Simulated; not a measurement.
# V_O (site 2) in Li5SbO5 (C2/m), charge +2

How does the lattice of Li5SbO5 (C2/m) respond to V_O (site 2) at charge +2, and which states lie at the filling edge? The model is a cell of 88 host atoms with 1 O taken out.

Main program and level: unnamed code; plane-wave PAW DFT, PBEsol; relaxation and single points of a defect supercell at fixed charge in a uniform background.

### 1. The structure

The cell holds 87 atoms: 40 Li, 8 Sb and 39 O. Its edges and angles: a = 10.478 Å, b = 10.478 Å, c = 11.601 Å, α = 107.4°, β = 107.4°, γ = 45.2°. It derives from Li5SbO5 (space group C2/m). Nearest the centre at fractional (0.421, 0.421, 0.341): Li5 at 1.96 Å, Sb82 at 1.98 Å, Li3 at 2.07 Å, Li44 at 2.07 Å, Li22 at 2.07 Å, Li67 at 2.12 Å, O72 at 2.77 Å, O21 at 2.82 Å. The cell carries charge +2.

Screening for the image-charge correction: ε∞ = (3.28, 3.42, 3.24), ε0 = principal values (10.17, 11.71, 14.19), from a response run on this crystal (DFPT, PBEsol) at that run's own cell.

The cell's shortest repeat is 8.1 Å.

### 2. Relaxation, PBEsol

Random displacements of about 0.05 Å break the site symmetry at the start, so that the relaxation can reach a distorted minimum if there is one. Forces are taken at one point at (¼, ¼, ¼). The cell holds 2 electrons fewer than the neutral one, with a uniform background that keeps it neutral on the whole.

The input, qp2.relax/input.yaml:

```yaml
crystal:
  lattice:
    - [9.67252098, -4.02857631, -0.00426999]
    - [9.67252098, 4.02857631, -0.00426999]
    - [-3.76185093, 0.0, 10.97365032]
  atoms:
    - { symbol: Li, position: [0.14416166, 0.14416166, 0.32854629] }
    - { symbol: Li, position: [0.0, 0.0, 0.25] }
    - { symbol: Li, position: [0.34427385, 0.34427385, 0.43001391] }
    - { symbol: Li, position: [0.15572615, 0.15572615, 0.06998609] }
    - { symbol: Li, position: [0.35583834, 0.35583834, 0.17145371] }
    - { symbol: Sb, position: [0.0, 0.0, 0.0] }
    - { symbol: O, position: [0.07251339, 0.07251339, 0.41288109] }
    - { symbol: O, position: [0.25, 0.25, 0.0] }
    - { symbol: O, position: [0.07895528, 0.07895528, 0.15926924] }
    - { symbol: O, position: [0.42748661, 0.42748661, 0.08711891] }
    - { symbol: Li, position: [0.14416166, 0.14416166, 0.82854629] }
    - { symbol: Li, position: [0.0, 0.0, 0.75] }
    - { symbol: Li, position: [0.34427385, 0.34427385, 0.93001391] }
    - { symbol: Li, position: [0.15572615, 0.15572615, 0.56998609] }
    - { symbol: Li, position: [0.35583834, 0.35583834, 0.67145371] }
    - { symbol: Sb, position: [0.0, 0.0, 0.5] }
    - { symbol: O, position: [0.07251339, 0.07251339, 0.91288109] }
    - { symbol: O, position: [0.25, 0.25, 0.5] }
    - { symbol: O, position: [0.42104472, 0.42104472, 0.84073076] }
    - { symbol: O, position: [0.07895528, 0.07895528, 0.65926924] }
    - { symbol: O, position: [0.42748661, 0.42748661, 0.58711891] }
    - { symbol: Li, position: [0.14416166, 0.64416166, 0.32854629] }
    - { symbol: Li, position: [0.0, 0.5, 0.25] }
    - { symbol: Li, position: [0.34427385, 0.84427385, 0.43001391] }
    - { symbol: Li, position: [0.15572615, 0.65572615, 0.06998609] }
    - { symbol: Li, position: [0.35583834, 0.85583834, 0.17145371] }
    - { symbol: Sb, position: [0.0, 0.5, 0.0] }
    - { symbol: O, position: [0.07251339, 0.57251339, 0.41288109] }
    - { symbol: O, position: [0.25, 0.75, 0.0] }
    - { symbol: O, position: [0.42104472, 0.92104472, 0.34073076] }
    - { symbol: O, position: [0.07895528, 0.57895528, 0.15926924] }
    - { symbol: O, position: [0.42748661, 0.92748661, 0.08711891] }
    - { symbol: Li, position: [0.14416166, 0.64416166, 0.82854629] }
    - { symbol: Li, position: [0.0, 0.5, 0.75] }
    - { symbol: Li, position: [0.34427385, 0.84427385, 0.93001391] }
    - { symbol: Li, position: [0.15572615, 0.65572615, 0.56998609] }
    - { symbol: Li, position: [0.35583834, 0.85583834, 0.67145371] }
    - { symbol: Sb, position: [0.0, 0.5, 0.5] }
    - { symbol: O, position: [0.07251339, 0.57251339, 0.91288109] }
    - { symbol: O, position: [0.25, 0.75, 0.5] }
    - { symbol: O, position: [0.42104472, 0.92104472, 0.84073076] }
    - { symbol: O, position: [0.07895528, 0.57895528, 0.65926924] }
    - { symbol: O, position: [0.42748661, 0.92748661, 0.58711891] }
    - { symbol: Li, position: [0.64416166, 0.14416166, 0.32854629] }
    - { symbol: Li, position: [0.5, 0.0, 0.25] }
    - { symbol: Li, position: [0.84427385, 0.34427385, 0.43001391] }
    - { symbol: Li, position: [0.65572615, 0.15572615, 0.06998609] }
    - { symbol: Li, position: [0.85583834, 0.35583834, 0.17145371] }
    - { symbol: Sb, position: [0.5, 0.0, 0.0] }
    - { symbol: O, position: [0.57251339, 0.07251339, 0.41288109] }
    - { symbol: O, position: [0.75, 0.25, 0.0] }
    - { symbol: O, position: [0.92104472, 0.42104472, 0.34073076] }
    - { symbol: O, position: [0.57895528, 0.07895528, 0.15926924] }
    - { symbol: O, position: [0.92748661, 0.42748661, 0.08711891] }
    - { symbol: Li, position: [0.64416166, 0.14416166, 0.82854629] }
    - { symbol: Li, position: [0.5, 0.0, 0.75] }
    - { symbol: Li, position: [0.84427385, 0.34427385, 0.93001391] }
    - { symbol: Li, position: [0.65572615, 0.15572615, 0.56998609] }
    - { symbol: Li, position: [0.85583834, 0.35583834, 0.67145371] }
    - { symbol: Sb, position: [0.5, 0.0, 0.5] }
    - { symbol: O, position: [0.57251339, 0.07251339, 0.91288109] }
    - { symbol: O, position: [0.75, 0.25, 0.5] }
    - { symbol: O, position: [0.92104472, 0.42104472, 0.84073076] }
    - { symbol: O, position: [0.57895528, 0.07895528, 0.65926924] }
    - { symbol: O, position: [0.92748661, 0.42748661, 0.58711891] }
    - { symbol: Li, position: [0.64416166, 0.64416166, 0.32854629] }
    - { symbol: Li, position: [0.5, 0.5, 0.25] }
    - { symbol: Li, position: [0.84427385, 0.84427385, 0.43001391] }
    - { symbol: Li, position: [0.65572615, 0.65572615, 0.06998609] }
    - { symbol: Li, position: [0.85583834, 0.85583834, 0.17145371] }
    - { symbol: Sb, position: [0.5, 0.5, 0.0] }
    - { symbol: O, position: [0.57251339, 0.57251339, 0.41288109] }
    - { symbol: O, position: [0.75, 0.75, 0.0] }
    - { symbol: O, position: [0.92104472, 0.92104472, 0.34073076] }
    - { symbol: O, position: [0.57895528, 0.57895528, 0.15926924] }
    - { symbol: O, position: [0.92748661, 0.92748661, 0.08711891] }
    - { symbol: Li, position: [0.64416166, 0.64416166, 0.82854629] }
    - { symbol: Li, position: [0.5, 0.5, 0.75] }
    - { symbol: Li, position: [0.84427385, 0.84427385, 0.93001391] }
    - { symbol: Li, position: [0.65572615, 0.65572615, 0.56998609] }
    - { symbol: Li, position: [0.85583834, 0.85583834, 0.67145371] }
    - { symbol: Sb, position: [0.5, 0.5, 0.5] }
    - { symbol: O, position: [0.57251339, 0.57251339, 0.91288109] }
    - { symbol: O, position: [0.75, 0.75, 0.5] }
    - { symbol: O, position: [0.92104472, 0.92104472, 0.84073076] }
    - { symbol: O, position: [0.57895528, 0.57895528, 0.65926924] }
    - { symbol: O, position: [0.92748661, 0.92748661, 0.58711891] }
  host:
    repeats: [2, 2, 2]
    atoms:
      - { symbol: Li, position: [0.28832333, 0.28832333, 0.65709259] }
      - { symbol: Li, position: [0.0, 0.0, 0.5] }
      # ... 9 more atoms of the perfect host
total_charge: 2
basis:
  ecutwfc: 420
  xc_grid: 2
hamiltonian:
  xc: pbesol
kpoints:
  mp_grid: { grid: [1, 1, 1], shift: [0.25, 0.25, 0.25] }
scf:
  occupations: { method: fixed }
  max_iter: 80
output:
  forces: true
  charged_corrections:
    epsilon: [3.28, 3.42, 3.24]
    static_epsilon: [[14.06, 0.0, 0.71], [0.0, 11.71, 0.0], [0.71, 0.0, 10.3]]
    defect_position: [0.421045, 0.421045, 0.340731]
relax:
  f_tol: 0.02
  max_steps: 80
  random_displacement: { amplitude: 0.05, seed: 5953 }
checkpoint:
  write: "../qp2.relax.run"
  compress: false
  write_wavefunctions: true
  write_every: 100000
```

Launch:

```console
dft run input.yaml --threads 4 --pin off --max-ram 7536MiB --backend cpu --events-out ev --progress --plain --runs-dir out
```

Numbers of over 12 decimals in the logs are rounded to 6 here.

The log of the run:

```text
[... repeated set-up lines and file paths are left out, and long positions are rounded to six places ...]
Engine: dft, x86_64-unknown-linux-gnu
Pseudopotentials: kind: paw
Pseudopotential: Li, paw, valence charge 3, recommended cutoff 420 eV (normal), Li.paw
Pseudopotential: Sb, paw, valence charge 15, recommended cutoff 420 eV (normal), Sb.paw
Pseudopotential: O, paw, valence charge 6, recommended cutoff 420 eV (normal), O.paw
Functional definition: PBEsol
  exchange = pbesol_x
  correlation = pbesol_c
Crystal: 87 atoms, lattice volume = 855.080 Å³
Basis set: ecut = 420 eV, 16739 PW (Γ), exchange–correlation on 144×144×160 points (8 copies of the dense FFT grid, shifted against one another)
Bands: 323, of which v1, the nominal top of the filled ones, is band 236 counted from 1 (235 counted from 0)
Symmetry: 1 space group operations
k-points: 1
Non-local potential: Li, projectors of the file, l = 0: 3, l = 1: 2, l = 2: 1
Non-local potential: Sb, projectors of the file, l = 0: 2, l = 1: 2, l = 2: 2, l = 3: 2
Non-local potential: O, projectors of the file, l = 0: 2, l = 1: 2, l = 2: 1
PAW form: soft (Blöchl's): semilocal exchange-correlation on the pseudo side does not see the compensation charge
PAW frozen core: Sb, regenerated for the run's functional, and the local potential with it (the file was generated under x = pbe(κ = 0.804, μ = 0.219515), c = pbe(β = 0.066725))
PAW frozen core: O, regenerated for the run's functional, and the local potential with it (the file was generated under x = pbe(κ = 0.804, μ = 0.219515), c = pbe(β = 0.066725))
PAW one-centre angular grid: Li, 110 points (default); XC on 64 Gauss nodes
PAW one-centre angular grid: Sb, 590 points (default); XC on 64 Gauss nodes
PAW one-centre angular grid: O, 110 points (default); XC on 64 Gauss nodes
Initial density: superposition of atomic densities (neutral atoms scaled as one to the charged cell's electrons: chi_scale 0, normalization atom), corrected by the library's trained network
Initial wavefunctions: pseudopotential atomic-orbital guess
Functional: x = pbesol(κ = 0.804, μ = 0.123457), c = pbesol(β = 0.046)
SCF iter   1: F=—  HF=-81333.933319 eV  |F-HF|=—  |Δ(HF+E_count)|=         —  Δρ=1.32e-2  dr2=4.59e0  ethr=1.77e-3  ⟨swp⟩=4.0  Hψ=1017  notcnv=0  defer=84
preconditioner: auto → Resta (q_TF=auto, 2.471 Å⁻¹)  ε∞=3.2  [insulator: Δε(μ)=1.532 eV  Ē_g=15.150 eV  n_scr=210 (ndim 8)  ℏωp=22.4 eV  f_vac=0.085  ε∞_Penn≈3.2]
SCF iter   2: F=—  HF=-81332.731914 eV  |F-HF|=—  |Δ(HF+E_count)|=    1.20e0  Δρ=6.44e-3  dr2=7.65e-1  ethr=9.73e-4  ⟨swp⟩=3.0  Hψ=534  notcnv=0  defer=82
SCF iter   3: F=—  HF=-81332.561606 eV  |F-HF|=—  |Δ(HF+E_count)|=   1.70e-1  Δρ=4.50e-3  dr2=2.00e-1  ethr=1.62e-4  ⟨swp⟩=3.0  Hψ=443  notcnv=0  defer=85
SCF iter   4: F=—  HF=-81332.525297 eV  |F-HF|=—  |Δ(HF+E_count)|=   3.63e-2  Δρ=1.99e-3  dr2=3.68e-2  ethr=4.24e-5  ⟨swp⟩=3.0  Hψ=530  notcnv=0  defer=85
SCF iter   5: F=—  HF=-81332.520257 eV  |F-HF|=—  |Δ(HF+E_count)|=   5.04e-3  Δρ=1.23e-3  dr2=1.72e-2  ethr=7.80e-6  ⟨swp⟩=2.0  Hψ=402  notcnv=0  defer=85
SCF iter   6: F=—  HF=-81332.518951 eV  |F-HF|=—  |Δ(HF+E_count)|=   1.31e-3  Δρ=6.87e-4  dr2=9.13e-3  ethr=3.64e-6  ⟨swp⟩=2.0  Hψ=399  notcnv=0  defer=85
SCF iter   7: F=—  HF=-81332.517862 eV  |F-HF|=—  |Δ(HF+E_count)|=   1.09e-3  Δρ=2.48e-4  dr2=9.06e-4  ethr=1.93e-6  ⟨swp⟩=2.0  Hψ=324  notcnv=0  defer=83
SCF iter   8: F=—  HF=-81332.517910 eV  |F-HF|=—  |Δ(HF+E_count)|=   4.73e-5  Δρ=9.84e-5  dr2=1.05e-4  ethr=1.92e-7  ⟨swp⟩=2.0  Hψ=396  notcnv=0  defer=83
SCF iter   9: F=—  HF=-81332.517947 eV  |F-HF|=—  |Δ(HF+E_count)|=   3.72e-5  Δρ=4.46e-5  dr2=2.41e-5  ethr=2.22e-8  ⟨swp⟩=2.0  Hψ=394  notcnv=0  defer=85
SCF iter  10: F=-81332.517961 eV  HF=-81332.517959 eV  |F-HF|=2.34e-6  |Δ(HF+E_count)|=   1.17e-5  Δρ=2.11e-5  dr2=4.15e-6  ethr=2.12e-9  ⟨swp⟩=4.0  Hψ=910  notcnv=0
SCF 1 converged in 10 iterations: F = -81332.517961 eV  dr2 = 4.15e-6
  greatest PAW one-centre occupation: 1.000 electrons in one spin orbital (limit 2), on the Li atom at site 3 (counted from 0), in its partial waves of l = 0
relax step   1: F+E_penalty+E_count = -81332.51796100 eV  Δ(F+E_penalty+E_count) = +0.000e0 eV  max|allowed force component| = 3.877e0 eV/Å  Δτ_max = 0.0000 Å  (10 SCF iters, dr2 threshold 1.00e-5 eV, accepted)
[... the SCF cycles and remarks between the steps are left out from here to the last step ...]
relax step   2: F+E_penalty+E_count = -81335.03311108 eV  Δ(F+E_penalty+E_count) = -2.515e0 eV  max|allowed force component| = 1.369e0 eV/Å  Δτ_max = 0.1981 Å  (8 SCF iters, dr2 threshold 1.00e-4 eV, accepted)
relax step   3: F+E_penalty+E_count = -81335.94839072 eV  Δ(F+E_penalty+E_count) = -9.153e-1 eV  max|allowed force component| = 1.507e0 eV/Å  Δτ_max = 0.1908 Å  (7 SCF iters, dr2 threshold 1.00e-4 eV, accepted)
relax step   4: F+E_penalty+E_count = -81336.13253216 eV  Δ(F+E_penalty+E_count) = -1.841e-1 eV  max|allowed force component| = 1.862e-1 eV/Å  Δτ_max = 0.0618 Å  (6 SCF iters, dr2 threshold 1.00e-4 eV, accepted)
relax step   5: F+E_penalty+E_count = -81336.20151978 eV  Δ(F+E_penalty+E_count) = -6.899e-2 eV  max|allowed force component| = 2.202e-1 eV/Å  Δτ_max = 0.2000 Å  (8 SCF iters, dr2 threshold 2.17e-6 eV, accepted)
relax step   6: F+E_penalty+E_count = -81336.23400491 eV  Δ(F+E_penalty+E_count) = -3.249e-2 eV  max|allowed force component| = 3.613e-2 eV/Å  Δτ_max = 0.0878 Å  (7 SCF iters, dr2 threshold 3.03e-6 eV, accepted)
relax step   7: F+E_penalty+E_count = -81336.23732296 eV  Δ(F+E_penalty+E_count) = -3.318e-3 eV  max|allowed force component| = 3.704e-2 eV/Å  Δτ_max = 0.0426 Å  (8 SCF iters, accepted)
SCF iter   1: F=—  HF=-81336.238603 eV  |F-HF|=—  |Δ(HF+E_count)|=         —  Δρ=5.47e-4  dr2=1.34e-3  ethr=2.55e-6  ⟨swp⟩=4.0  Hψ=564  notcnv=0  defer=85
SCF iter   2: F=—  HF=-81336.238433 eV  |F-HF|=—  |Δ(HF+E_count)|=   1.71e-4  Δρ=2.86e-4  dr2=4.11e-4  ethr=2.85e-7  ⟨swp⟩=2.0  Hψ=342  notcnv=0  defer=83
SCF iter   3: F=—  HF=-81336.238408 eV  |F-HF|=—  |Δ(HF+E_count)|=   2.49e-5  Δρ=1.43e-4  dr2=1.50e-4  ethr=8.72e-8  ⟨swp⟩=2.0  Hψ=396  notcnv=0  defer=83
SCF iter   4: F=—  HF=-81336.238383 eV  |F-HF|=—  |Δ(HF+E_count)|=   2.44e-5  Δρ=2.98e-5  dr2=6.28e-6  ethr=3.18e-8  ⟨swp⟩=2.0  Hψ=396  notcnv=0  defer=83
SCF iter   5: F=—  HF=-81336.237867 eV  |F-HF|=—  |Δ(HF+E_count)|=   5.16e-4  Δρ=1.46e-5  dr2=1.44e-6  ethr=1.33e-9  ⟨swp⟩=2.0  Hψ=476  notcnv=0  defer=83
SCF iter   6: F=—  HF=-81336.237868 eV  |F-HF|=—  |Δ(HF+E_count)|=   1.58e-7  Δρ=5.67e-6  dr2=2.18e-7  ethr=3.06e-10  ⟨swp⟩=2.0  Hψ=396  notcnv=0  defer=83
SCF iter   7: F=-81336.237868 eV  HF=-81336.237868 eV  |F-HF|=8.48e-9  |Δ(HF+E_count)|=   1.09e-7  Δρ=2.07e-6  dr2=3.37e-8  ethr=2.12e-11  ⟨swp⟩=4.0  Hψ=872  notcnv=0
SCF 8 converged in 7 iterations: F = -81336.237868 eV  dr2 = 3.37e-8
relax step   8: F+E_penalty+E_count = -81336.23786772 eV  Δ(F+E_penalty+E_count) = -5.448e-4 eV  max|allowed force component| = 4.051e-3 eV/Å  Δτ_max = 0.0117 Å  (7 SCF iters, accepted)
NSCF: frozen V_eff on 1 k-points
the band table was solved once a step of the walk had ended and its energy, with any forces and stress, was formed, with the checks that follow a solve (1509 applications of the Hamiltonian). They found nothing against the state; [...]
SCF converged after 7 iterations
Free energy (F): -81336.237868 eV
Harris-Foulkes:  -81336.237868 eV  (|F-HF|=8.48e-9)
Internal energy: -81336.237868 eV  (E = F + TS)
E sigma→0 (E₀):  -81336.237868 eV
Fermi energy:    4.925377 eV
--- Per-component energies (eV) ---
  E_band       = -5118.169328
  E_kinetic    = 9431.153938
  E_local      = -36339.511214  (includes V_loc(G=0)·N_el)
  E_nonlocal   = 3548.568106
  E_hartree    = 14594.719054
  E_xc         = -4390.277333
  E_vxc        = -5006.021426  (∫ρ·V_xc dr)
  E_paw        = -42801.119767  (= ΣΔE_a)
  E_vpaw       = -5941.898881  (= ΣTr[D̂ρ^β])
  E_aug_tail   = 0.095591  (compensation charges beyond the density's cutoff)
  E_ewald      = -25383.897327
  E_core_change = 4.031085  (= ΣΔE_core)
  E_smearing   = -0.000000  (= −TS)
  E_closure    = -0.000000  (closes the sum)
  E_deformation_potential = 32.730179  (in the stress; not in F)
  Σ components = -81336.237868   (vs F -81336.237868, Δ=0.00e0)
--- Forces (eV/Å), atoms counted from 1 ---
  atom   1  Li     0.00060452    -0.00020018    -0.00274045
  atom   2  Li     0.00082673    -0.00113243    -0.00099699
  atom   3  Li    -0.00105815     0.00000669    -0.00341846
  [... 1 atom left out ...]
  atom   5  Li     0.00083243    -0.00015370    -0.00022141
  [... 15 atoms left out ...]
  atom  21  O      0.00362585    -0.00079553    -0.00143403
  atom  22  Li     0.00021015    -0.00204179    -0.00113367
  [... 17 atoms left out ...]
  atom  40  O     -0.00085753    -0.00361213     0.00202844
  [... 3 atoms left out ...]
  atom  44  Li     0.00052174    -0.00203336    -0.00139221
  [... 17 atoms left out ...]
  atom  62  O     -0.00143875     0.00405132    -0.00075951
  [... 4 atoms left out ...]
  atom  67  Li    -0.00181767     0.00119258    -0.00162384
  [... 4 atoms left out ...]
  atom  72  O     -0.00105299    -0.00097640     0.00203591
  [... 9 atoms left out ...]
  atom  82  Sb     0.00168369     0.00140388     0.00291350
  [... 5 atoms left out ...]
  max |Σ_I F_I| component: 2.40e-5 eV/Å
--- Charged-cell corrections in eV (Makov–Payne, q = +2.000 e, ε = [[14.060, 0.000, 0.710], [0.000, 11.710, 0.000], [0.710, 0.000, 10.300]]) ---
  F (periodic)     = -81336.237868  (uncorrected; the corrections below are reported, never added to it)
  E_corr1          = +0.696501  (monopole, q²α_M/2ε̄L, of the cell on which ε is isotropic)
  F Makov-Payne    = -81335.541367  (F + E_corr1; no measured alignment; for a localised charge, not one spread in a band: unchecked)
  no potential alignment in this run, which stands beside a crystal: run the host's input off dft write-host-input, and read the two finished runs by dft place-levels (neither reads a slab, a wire or a sheet, whose cell leaves a vacuum)
--- Band table (eV) ---
  k-point 0: bands = ["-37.6337", "-37.5244", "-37.4924", "-37.4871", [... 315 left out ...] "16.9939", "17.0675", "17.1644", "17.1767"]
--- Relaxed structure (8 steps of the walk, 8 accepted, 0 SCFs on fresh bases) ---
  F+E_penalty+E_count = -81336.23786772 eV   max|allowed force component| = 4.051e-3 eV/Å
  atoms:
    - { symbol: Li, position: [0.140322, 0.141634, 0.322995] }
    - { symbol: Li, position: [-0.000171, 1.2801847433449587e-5, 0.245180] }
    - { symbol: Li, position: [0.333961, 0.335317, 0.447066] }
    [... 1 atom left out ...]
    - { symbol: Li, position: [0.345906, 0.347408, 0.143569] }
    [... 15 atoms left out ...]
    - { symbol: O, position: [0.426672, 0.428101, 0.584438] }
    - { symbol: Li, position: [0.113355, 0.664588, 0.326984] }
    [... 17 atoms left out ...]
    - { symbol: O, position: [0.246857, 0.725442, 0.473331] }
    [... 3 atoms left out ...]
    - { symbol: Li, position: [0.663302, 0.114881, 0.327092] }
    [... 17 atoms left out ...]
    - { symbol: O, position: [0.724224, 0.248102, 0.473540] }
    [... 4 atoms left out ...]
    - { symbol: Li, position: [0.511948, 0.514525, 0.239454] }
    [... 4 atoms left out ...]
    - { symbol: O, position: [0.564714, 0.565934, 0.406643] }
    [... 9 atoms left out ...]
    - { symbol: Sb, position: [0.506414, 0.507689, 0.515933] }
    [... 5 atoms left out ...]
```

Run time: 2.2 min. Hardware: 4 threads of Intel Xeon Platinum 8259CL at 2.50GHz (Skylake/Cascade Lake), shared host; peak memory 2 GiB.

The steps of the relaxation:

```
step  energy less that of the first step (eV)  largest force component (eV/Å)
   1                                   0.0000                          3.8766
   2                                  -2.5151                          1.3685
   3                                  -3.4304                          1.5073
   4                                  -3.6146                          0.1862
   5                                  -3.6836                          0.2202
   6                                  -3.7160                          0.0361
   7                                  -3.7194                          0.0370
   8                                  -3.7199                          0.0041
```

The atoms that moved most (Å, from the sites as typed, ahead of the random displacement, the mean shift of all atoms taken out):

```
atom      dx      dy      dz  length
 O40  -0.169  -0.092  -0.290   0.348
 O62  -0.169   0.091  -0.288   0.346
Li67   0.294   0.005  -0.114   0.316
 Li3  -0.252   0.000   0.189   0.315
 Li5  -0.074   0.001  -0.304   0.313
Li22  -0.096   0.201  -0.015   0.223
Li44  -0.094  -0.200  -0.014   0.222
 O18  -0.009   0.000   0.199   0.199
```

The largest force component ends at 0.0041 eV/Å, within the tolerance of 0.02 eV/Å. The energy fell by 3.72 eV, counted from the randomly displaced start.

The atoms nearest to the centre after the run:

```
atom  distance (Å)
Sb82         2.169
 Li5         2.273
Li44         2.286
Li22         2.297
 Li3         2.378
Li67         2.433
 O62         2.526
 O40         2.532
```

[end of part 1 of 2]

[Logs are printed without paths, hosts, clocks, repeated set-up lines and the standing remarks that a program may print on its own settings, such as how far it seeks lower states.]

[Hosts, paths, dates, database ids (printed as entryN), source tags and the programs' standing remarks are cut or masked in the printed files.]

[A defect's name tells the site on which it was built; relaxed atoms can leave that site.]

[For some hosts the program warned that the k-mesh of the response run may be too coarse for force constants and the static dielectric constant; such warnings are not shown here.]
